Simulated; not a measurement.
# Sr2SnO4 (Cmce): the host for defect calculations

Before any defect goes in: Sr2SnO4 (Cmce) at rest, and how it screens a charge.

Calculated with an electronic-structure code; plane-wave PAW DFT, PBEsol; relaxation of the host's cell and atoms, in the first sound run; inputs show where later runs differ.

## Step 1: The starting structure

The structure is orthorhombic, space group Cmce (No. 64). Conventional cell: a = 5.724 Å, b = 12.567 Å, c = 5.814 Å, α = 90.00°, β = 90.00°, γ = 90.00°. Nearest to Sr lie 8 O at 2.42 to 2.88 Å. Nearest to Sn lie 6 O at 2.05 to 2.06 Å. Nearest to O lie 1 Sn at 2.06 Å and 4 Sr at 2.42 to 2.88 Å. Nearest to O lie 2 Sn at 2.05 Å and 4 Sr at 2.65 to 2.86 Å. Farther neighbours and most contacts between anions are not listed.

## Step 2: Host cell relaxation

Cell and atoms are relaxed together, until forces and stress fall under their thresholds.

cell/input.yaml

```yaml
crystal:
  lattice:
    - [2.8619789, -6.283568, 0.0]
    - [2.8619789, 6.283568, 0.0]
    - [0.0, 0.0, 5.8137383]
  atoms:
    - { symbol: Sr, position: [0.85309752, 0.14690249, 0.51217242] }
    - { symbol: Sr, position: [0.14690249, 0.85309752, 0.48782758] }
    - { symbol: Sr, position: [0.64690248, 0.35309752, 0.01217242] }
    - { symbol: Sr, position: [0.35309752, 0.64690248, 0.98782758] }
    - { symbol: Sn, position: [0.5, 0.5, 0.5] }
    - { symbol: Sn, position: [0.0, 0.0, 0.0] }
    - { symbol: O, position: [0.66272534, 0.33727466, 0.45286] }
    - { symbol: O, position: [0.33727466, 0.66272534, 0.54714] }
    - { symbol: O, position: [0.83727466, 0.16272534, 0.95286] }
    - { symbol: O, position: [0.16272534, 0.83727466, 0.04714] }
    - { symbol: O, position: [0.26694816, 0.23305184, 0.75] }
    - { symbol: O, position: [0.23305184, 0.26694816, 0.25] }
    - { symbol: O, position: [0.76694816, 0.73305184, 0.75] }
    - { symbol: O, position: [0.73305184, 0.76694816, 0.25] }
basis:
  ecutwfc: 420
  xc_grid: 2
hamiltonian:
  xc: pbesol
kpoints:
  mp_grid: { grid: [6, 6, 5] }
scf:
  occupations: { method: fixed }
  max_iter: 100
relax:
  f_tol: 0.005
  max_steps: 60
  cell: {}
output:
  forces: true
  stress: true
checkpoint:
  write: "../cell.run"
  compress: false
  write_wavefunctions: false
  write_every: 100000
```

Run with:

```
dft run input.yaml --threads 4 --pin off --max-ram 6594MiB --backend cpu --events-out ev --progress --plain --runs-dir out
```

Numbers of over 12 decimals in the logs are rounded to 6 here.

The program printed:

```text
[... repeated set-up lines and file paths are left out, and long positions are rounded to six places ...]
Engine: dft, aarch64-unknown-linux-gnu
Pseudopotentials: kind: paw
Pseudopotential: Sr, paw, valence charge 10, recommended cutoff 420 eV (normal), Sr.paw
Pseudopotential: Sn, paw, valence charge 14, recommended cutoff 420 eV (normal), Sn.paw
Pseudopotential: O, paw, valence charge 6, recommended cutoff 420 eV (normal), O.paw
Functional definition: PBEsol
  exchange = pbesol_x
  correlation = pbesol_c
Crystal: 14 atoms, lattice volume = 209.102 Å³
Basis set: ecut = 420 eV, 4075 PW (Γ), exchange–correlation on 96×96×80 points (8 copies of the dense FFT grid, shifted against one another)
Bands: 72, of which v1, the nominal top of the filled ones, is band 58 counted from 1 (57 counted from 0)
Symmetry: 8 space group operations
Space group: Cmce (ITA 64), of the structure as read, at distance tolerance 5.9e-5 Å
k-points: 39 of 180
Non-local potential: Sr, projectors of the file, l = 0: 3, l = 1: 2, l = 2: 2
Non-local potential: Sn, projectors of the file, l = 0: 2, l = 1: 2, l = 2: 2, l = 3: 2
Non-local potential: O, projectors of the file, l = 0: 2, l = 1: 2, l = 2: 1
PAW form: soft (Blöchl's): semilocal exchange-correlation on the pseudo side does not see the compensation charge
PAW frozen core: Sr, regenerated for the run's functional, and the local potential with it (the file was generated under x = pbe(κ = 0.804, μ = 0.219515), c = pbe(β = 0.066725))
PAW frozen core: Sn, regenerated for the run's functional, and the local potential with it (the file was generated under x = pbe(κ = 0.804, μ = 0.219515), c = pbe(β = 0.066725))
PAW frozen core: O, regenerated for the run's functional, and the local potential with it (the file was generated under x = pbe(κ = 0.804, μ = 0.219515), c = pbe(β = 0.066725))
PAW one-centre angular grid: Sr, 110 points (default); XC on 64 Gauss nodes
PAW one-centre angular grid: Sn, 590 points (default); XC on 64 Gauss nodes
PAW one-centre angular grid: O, 110 points (default); XC on 64 Gauss nodes
Initial density: superposition of atomic densities (neutral atoms: chi_scale 0, normalization atom), corrected by the library's trained network
Initial wavefunctions: pseudopotential atomic-orbital guess
Functional: x = pbesol(κ = 0.804, μ = 0.123457), c = pbesol(β = 0.046)
SCF iter   1: F=—  HF=-30369.394030 eV  |F-HF|=—  |Δ(HF+E_count)|=         —  Δρ=1.48e-2  dr2=3.96e-1  ethr=1.77e-3  ⟨swp⟩=6.2  Hψ=11576  notcnv=0  defer=432
preconditioner: auto → Resta (q_TF=auto, 2.473 Å⁻¹)  ε∞=3.5  [insulator: Δε(μ)=2.789 eV  Ē_g=16.874 eV  n_scr=54 (ndim 8)  ℏωp=26.7 eV  f_vac=0.029  ε∞_Penn≈3.5]
SCF iter   2: F=—  HF=-30369.297777 eV  |F-HF|=—  |Δ(HF+E_count)|=   9.63e-2  Δρ=3.81e-3  dr2=1.58e-2  ethr=3.41e-4  ⟨swp⟩=3.0  Hψ=4425  notcnv=0  defer=465
SCF iter   3: F=—  HF=-30369.294149 eV  |F-HF|=—  |Δ(HF+E_count)|=   3.63e-3  Δρ=1.08e-3  dr2=1.68e-3  ethr=1.36e-5  ⟨swp⟩=3.0  Hψ=4244  notcnv=0  defer=390
automatic band count: iteration 3 solves 70 bands in place of 72: the levels show a gap, and the empty bands left out lie too high to hold charge; the band table lists the bands solved (type scf.n_extra_bands for more)
SCF iter   4: F=—  HF=-30369.294214 eV  |F-HF|=—  |Δ(HF+E_count)|=   6.51e-5  Δρ=6.07e-4  dr2=6.90e-4  ethr=1.45e-6  ⟨swp⟩=2.0  Hψ=4484  notcnv=0  defer=390
SCF iter   5: F=—  HF=-30369.294119 eV  |F-HF|=—  |Δ(HF+E_count)|=   9.53e-5  Δρ=1.36e-4  dr2=2.90e-5  ethr=5.95e-7  ⟨swp⟩=2.0  Hψ=3403  notcnv=0  defer=381
SCF iter   6: F=—  HF=-30369.294054 eV  |F-HF|=—  |Δ(HF+E_count)|=   6.51e-5  Δρ=3.22e-5  dr2=1.85e-6  ethr=2.50e-8  ⟨swp⟩=2.7  Hψ=4537  notcnv=0  defer=329
SCF iter   7: F=—  HF=-30369.294056 eV  |F-HF|=—  |Δ(HF+E_count)|=   1.75e-6  Δρ=8.80e-6  dr2=1.97e-7  ethr=1.60e-9  ⟨swp⟩=2.6  Hψ=4218  notcnv=0  defer=330
SCF iter   8: F=-30369.294056 eV  HF=-30369.294056 eV  |F-HF|=1.34e-8  |Δ(HF+E_count)|=   2.00e-7  Δρ=2.11e-6  dr2=9.15e-9  ethr=8.62e-11  ⟨swp⟩=5.0  Hψ=9954  notcnv=0
SCF 1 converged in 8 iterations: F = -30369.294056 eV  dr2 = 9.15e-9
  greatest PAW one-centre occupation: 0.997 electrons in one spin orbital (limit 2), on the Sn atom at site 5 (counted from 0), in its partial waves of l = 2
relax step   1: F+E_penalty+E_count = -30369.29405591 eV  Δ(F+E_penalty+E_count) = +0.000e0 eV  max|allowed force component| = 1.414e-1 eV/Å  Δτ_max = 0.0000 Å  P = -1.387 GPa  Ω = 209.102 Å³  (8 SCF iters, dr2 threshold 1.00e-7 eV, accepted)
[... the SCF cycles and remarks between the steps are left out from here to the last step ...]
relax step   2: F+E_penalty+E_count = -30369.24796517 eV  Δ(F+E_penalty+E_count) = +4.609e-2 eV  max|allowed force component| = 5.880e-1 eV/Å  Δτ_max = 0.0655 Å  P = +1.857 GPa  Ω = 203.431 Å³  energy of the carried Pulay correction = +1.989e-2 eV  (7 SCF iters, dr2 threshold 1.40e-6 eV, rejected (line search))
relax step   3: F+E_penalty+E_count = -30369.32716261 eV  Δ(F+E_penalty+E_count) = -3.311e-2 eV  max|allowed force component| = 1.012e-1 eV/Å  Δτ_max = 0.0207 Å  P = -0.080 GPa  Ω = 206.728 Å³  energy of the carried Pulay correction = +8.261e-3 eV  (10 SCF iters, accepted)
relax step   4: F+E_penalty+E_count = -30369.33622058 eV  Δ(F+E_penalty+E_count) = -9.058e-3 eV  max|allowed force component| = 7.326e-2 eV/Å  Δτ_max = 0.0382 Å  P = -0.032 GPa  Ω = 206.599 Å³  energy of the carried Pulay correction = +8.711e-3 eV  (7 SCF iters, dr2 threshold 6.40e-7 eV, accepted)
relax step   5: F+E_penalty+E_count = -30369.33765839 eV  Δ(F+E_penalty+E_count) = -1.438e-3 eV  max|allowed force component| = 1.470e-2 eV/Å  Δτ_max = 0.0041 Å  P = +0.091 GPa  Ω = 206.511 Å³  energy of the carried Pulay correction = +9.020e-3 eV  (6 SCF iters, dr2 threshold 3.35e-7 eV, accepted)
relax step   6: F+E_penalty+E_count = -30369.33726373 eV  Δ(F+E_penalty+E_count) = +3.947e-4 eV  max|allowed force component| = 6.844e-3 eV/Å  Δτ_max = 0.0024 Å  P = -0.006 GPa  Ω = 206.670 Å³  energy of the carried Pulay correction = +8.464e-3 eV  (6 SCF iters, dr2 threshold 4.65e-8 eV, accepted)
relax step   7: F+E_penalty+E_count = -30369.33726704 eV  Δ(F+E_penalty+E_count) = -3.316e-6 eV  max|allowed force component| = 1.856e-3 eV/Å  Δτ_max = 0.0006 Å  P = +0.002 GPa  Ω = 206.677 Å³  energy of the carried Pulay correction = +8.440e-3 eV  (6 SCF iters, dr2 threshold 1.11e-8 eV, accepted)
relax step   8: F+E_penalty+E_count = -30369.32965330 eV  Δ(F+E_penalty+E_count) = +7.614e-3 eV  max|allowed force component| = 2.097e-3 eV/Å  Δτ_max = 0.0000 Å  P = -0.056 GPa  Ω = 206.677 Å³  stress off target by 1.28e-1 GPa  SCF on the basis re-selected at this cell (its energy is not comparable with the rows above)  (6 SCF iters)
relax step   9: F+E_penalty+E_count = -30369.32999486 eV  Δ(F+E_penalty+E_count) = -3.416e-4 eV  max|allowed force component| = 2.432e-4 eV/Å  Δτ_max = 0.0009 Å  P = -0.003 GPa  Ω = 206.595 Å³  energy of the carried Pulay correction = +2.804e-4 eV  (5 SCF iters, dr2 threshold 4.08e-8 eV, accepted)
iter 1 solved again at ethr=3.07e-7 eV; its pass at ethr=3.10e-3 eV (dr2=3.57e-4 eV) is discarded
SCF iter   1: F=—  HF=-30369.329583 eV  |F-HF|=—  |Δ(HF+E_count)|=         —  Δρ=8.18e-6  dr2=3.60e-8  ethr=3.07e-7  ⟨swp⟩=4.1  Hψ=19032  notcnv=0  defer=468
eigensolver tolerance schedule: the retry pair's looser diagonalisation over-reported the residual by 9894.40 of it (diagonalisation noise at 51.89 of the residual, at the tolerance the schedule requests for it); [...]
SCF iter   2: F=—  HF=-30369.329549 eV  |F-HF|=—  |Δ(HF+E_count)|=   3.44e-5  Δρ=4.99e-6  dr2=2.52e-8  ethr=3.11e-11  ⟨swp⟩=4.0  Hψ=7762  notcnv=0  defer=466
SCF iter   3: F=—  HF=-30369.329549 eV  |F-HF|=—  |Δ(HF+E_count)|=   4.25e-9  Δρ=2.72e-6  dr2=4.02e-9  ethr=2.17e-11  ⟨swp⟩=2.0  Hψ=3641  notcnv=0  defer=466
SCF iter   4: F=—  HF=-30369.329549 eV  |F-HF|=—  |Δ(HF+E_count)|=   6.73e-9  Δρ=7.23e-7  dr2=6.18e-10  ethr=3.46e-12  ⟨swp⟩=2.4  Hψ=3748  notcnv=0  defer=466
SCF iter   5: F=—  HF=-30369.329549 eV  |F-HF|=—  |Δ(HF+E_count)|=  4.26e-10  Δρ=3.47e-7  dr2=1.88e-10  ethr=1.00e-12  ⟨swp⟩=2.0  Hψ=4082  notcnv=0  defer=466
SCF iter   6: F=-30369.329549 eV  HF=-30369.329549 eV  |F-HF|=3.64e-11  |Δ(HF+E_count)|=  2.18e-11  Δρ=1.23e-7  dr2=2.88e-11  ethr=1.00e-12  ⟨swp⟩=4.3  Hψ=8579  notcnv=0
SCF 10 converged in 6 iterations: F = -30369.329549 eV  dr2 = 2.88e-11
relax step  10: F+E_penalty+E_count = -30369.32954908 eV  Δ(F+E_penalty+E_count) = +4.458e-4 eV  max|allowed force component| = 2.453e-4 eV/Å  Δτ_max = 0.0000 Å  P = -0.004 GPa  Ω = 206.595 Å³  stress off target by 1.10e-2 GPa  SCF on the basis re-selected at this cell (its energy is not comparable with the rows above)  (6 SCF iters)
basis re-selected at this cell: Δ(F+E_penalty+E_count) = +4.458e-4 eV, ΔP = -0.001 GPa vs the last step (what re-selecting the basis moved, of the pressure what is left beyond the Pulay correction that the steps carried, after the strain that the cell walked [...]
SCF converged after 6 iterations
Free energy (F): -30369.329549 eV
Harris-Foulkes:  -30369.329549 eV  (|F-HF|=3.64e-11)
Internal energy: -30369.329549 eV  (E = F + TS)
E sigma→0 (E₀):  -30369.329549 eV
Fermi energy:    8.235270 eV
--- Per-component energies (eV) ---
  E_band       = -367.981002
  E_kinetic    = 2768.683263
  E_local      = -7336.900987  (includes V_loc(G=0)·N_el)
  E_nonlocal   = 1145.194327
  E_hartree    = 2922.129949
  E_xc         = -2031.046519
  E_vxc        = -1594.009662  (∫ρ·V_xc dr)
  E_paw        = -19948.661847  (= ΣΔE_a)
  E_vpaw       = -1195.227294  (= ΣTr[D̂ρ^β])
  E_aug_tail   = 0.019454  (compensation charges beyond the density's cutoff)
  E_ewald      = -7890.136561
  E_core_change = 1.389372  (= ΣΔE_core)
  E_smearing   = -0.000000  (= −TS)
  E_closure    = -0.000000  (closes the sum)
  Σ components = -30369.329549   (vs F -30369.329549, Δ=0.00e0)
--- Forces (eV/Å), atoms counted from 1 ---
  atom   1  Sr    -0.00000000     0.00000511    -0.00003687
  atom   2  Sr     0.00000000    -0.00000511     0.00003687
  atom   3  Sr    -0.00000000    -0.00000511    -0.00003687
  atom   4  Sr     0.00000000     0.00000511     0.00003687
  atom   5  Sn     0.00000000     0.00000000     0.00000000
  atom   6  Sn    -0.00000000     0.00000000     0.00000000
  atom   7  O      0.00000000    -0.00014729     0.00003561
  atom   8  O     -0.00000000     0.00014729    -0.00003561
  atom   9  O      0.00000000     0.00014729     0.00003561
  atom  10  O     -0.00000000    -0.00014729    -0.00003561
  atom  11  O      0.00000000    -0.00024535     0.00000000
  atom  12  O      0.00000000     0.00024535    -0.00000000
  atom  13  O      0.00000000    -0.00024535     0.00000000
  atom  14  O      0.00000000     0.00024535     0.00000000
  max |Σ_I F_I| component: 3.47e-18 eV/Å
--- Stress (GPa, compression-positive) ---
       -0.003342       0.000000       0.000000
       -0.000000      -0.011004       0.000000
        0.000000       0.000000       0.000877
  P = ⅓ Tr σ = -0.0045 GPa (-0.045 kbar)
--- Relaxed structure (8 steps of the walk, 7 accepted, 2 SCFs on fresh bases) ---
  F+E_penalty+E_count = -30369.32954908 eV   max|allowed force component| = 2.453e-4 eV/Å   (the final SCF, on the basis selected at the relaxed cell)
  cell:  # Å, volume = 206.5955 Å³
    - [2.854465, -6.201092, 0]
    - [2.854465, 6.201092, 0]
    - [0, 0, 5.835766]
  atoms:
    - { symbol: Sr, position: [0.853034, 0.146966, 0.514924] }
    - { symbol: Sr, position: [0.146966, 0.853034, 0.485076] }
    - { symbol: Sr, position: [0.646966, 0.353034, 0.014924] }
    - { symbol: Sr, position: [0.353034, 0.646966, 0.985076] }
    - { symbol: Sn, position: [0.5, 0.5, 0.500000] }
    - { symbol: Sn, position: [-1.087843335217524e-17, -1.0858713852089837e-17, 0] }
    - { symbol: O, position: [0.663796, 0.336204, 0.443741] }
    - { symbol: O, position: [0.336204, 0.663796, 0.556259] }
    - { symbol: O, position: [0.836204, 0.163796, 0.943741] }
    - { symbol: O, position: [0.163796, 0.836204, 0.056259] }
    - { symbol: O, position: [0.271018, 0.228982, 0.750000] }
    - { symbol: O, position: [0.228982, 0.271018, 0.250000] }
    - { symbol: O, position: [0.771018, 0.728982, 0.750000] }
    - { symbol: O, position: [0.728982, 0.771018, 0.250000] }
```

The job ended after 82 s (4 threads of Arm Neoverse V1, shared host; peak memory 0.91 GiB; 5.4 min of CPU time).

Step by step:

```csv
step,energy less that of the first step (eV),largest force component (eV/Å),pressure (GPa),volume (Å³)
1,0.0000,0.1414,-1.39,209.10
2,0.0461,0.5880,1.86,203.43
3,-0.0331,0.1012,-0.08,206.73
4,-0.0422,0.0733,-0.03,206.60
5,-0.0436,0.0147,0.09,206.51
6,-0.0432,0.0068,-0.01,206.67
7,-0.0432,0.0019,0.00,206.68
8,-0.0356,0.0021,-0.06,206.68
9,-0.0359,0.0002,0.00,206.60
10*,-0.0355,0.0002,0.00,206.60
```

Relaxation steps marked * repeat the geometry before them on a plane-wave basis chosen anew for their cell, so energy and pressure can jump there. The log counts 2 steps on a newly chosen plane-wave basis, not all of them marked here; energy and pressure can jump at such steps. Relaxation step 2 was tried and not accepted.

Forces are held to the 8 operations that the run works with; a distortion that breaks them can't arise in this run.

```csv
"conventional cell, symmetrised",before,after,change
a (Å),5.724,5.709,-0.3 %
b (Å),12.567,12.402,-1.3 %
c (Å),5.814,5.836,+0.4 %
volume (Å³/atom),14.94,14.76,-1.2 %
```

The atoms that moved most (Å, as changes of fractional coordinates times the final cell):

```csv
atom,dx,dy,dz,length
O9,0.000,0.013,-0.053,0.055
O7,0.000,-0.013,-0.053,0.055
O10,0.000,-0.013,0.053,0.055
O8,0.000,0.013,0.053,0.055
O12,0.000,0.050,0.000,0.050
O11,0.000,-0.050,0.000,0.050
O14,0.000,0.050,0.000,0.050
O13,0.000,-0.050,0.000,0.050
```

Numbers from this step:

| Item | Value |
| --- | --- |
| pressure | -0.004490 GPa |

The relaxation ends with a largest force component of 2.4e-4 eV/Å and a pressure of 0.00 GPa.

(Continued in part 2 of 2.)

[Logs are printed without paths, hosts, clocks, repeated set-up lines and the standing remarks that a program may print on its own settings, such as how far it seeks lower states.]

[Hosts, paths, dates, database ids (printed as entryN), source tags and the programs' standing remarks are cut or masked in the printed files.]

[Runs of the host that timed out are not shown.]

[For some hosts the program warned that the k-mesh of the response run may be too coarse for force constants and the static dielectric constant; such warnings are not always shown.]
